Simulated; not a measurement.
Consider NaFeO2 (R-3m).

The database entry behind the starting cell differs from later determinations by our own check (an axis about 1.0 % short against later determinations), so it need not match the best structure at ambient conditions.

```yaml
crystal:
  lattice:
    - [-2.35499, -2.35499, -4.48956]
    - [-2.35499, -4.48956, -2.35499]
    - [-4.48956, -2.35499, -2.35499]
  atoms:
    - { symbol: Na, position: [0.00000, 0.00000, 0.00000] }
    - { symbol: Fe, position: [0.50000, 0.50000, 0.50000] }
    - { symbol: O, position: [0.77800, 0.77800, 0.77800] }
    - { symbol: O, position: [0.22200, 0.22200, 0.22200] }
```

The cell and positions come from the Crystallography Open Database and are kept as given unless a step says otherwise. The program's search for lower electronic states was switched off, so nothing shows that the state found is the lowest. PAW set soft_2, made with PBE.

A constrained-RPA run (non-magnetic PBEsol; Fe t2g, bands v3 to v1, 6×6×6 mesh, medium accuracy) builds 3 functions on bands 1.2 eV wide, with 5.0 electrons in the window. The bare on-site interaction is 19.4 eV and the bare J 0.68 eV.

Q: What U and J survive the screening?

On the Fe t2g shell, U = 3.11 eV (16 % of the bare value), U′ = 2.09 eV, J = 0.49 eV.

The parent state is non-magnetic and the interaction static (zero frequency); U depends on the window and the orbitals, so it belongs to this model alone. A model of the t2g bands alone assumes low spin; where the ion is high-spin, as for many Cr, Mn, Fe and Co compounds, the eg bands are needed too.

Run time: 10 min on 4 threads of Arm Neoverse V1, shared host (SCF and constrained RPA, PBEsol, NaFeO2, 4 atoms, k-mesh 8×8×8, cutoff 420 eV, screening k-mesh 6×6×6).

[Paths, hosts, dates, memory and timing lines, banners, echoed tables and standing remarks are left out of the program output.]

[Logs are printed without paths, hosts, clocks, repeated set-up lines and the standing remarks that a program may print on its own settings, such as how far it seeks lower states.]

[Runs of the session that timed out or met a known fault of the program may be left out.]

[Hosts, paths, dates, database ids (printed as entryN), source tags and the programs' standing remarks are cut or masked in the printed files.]
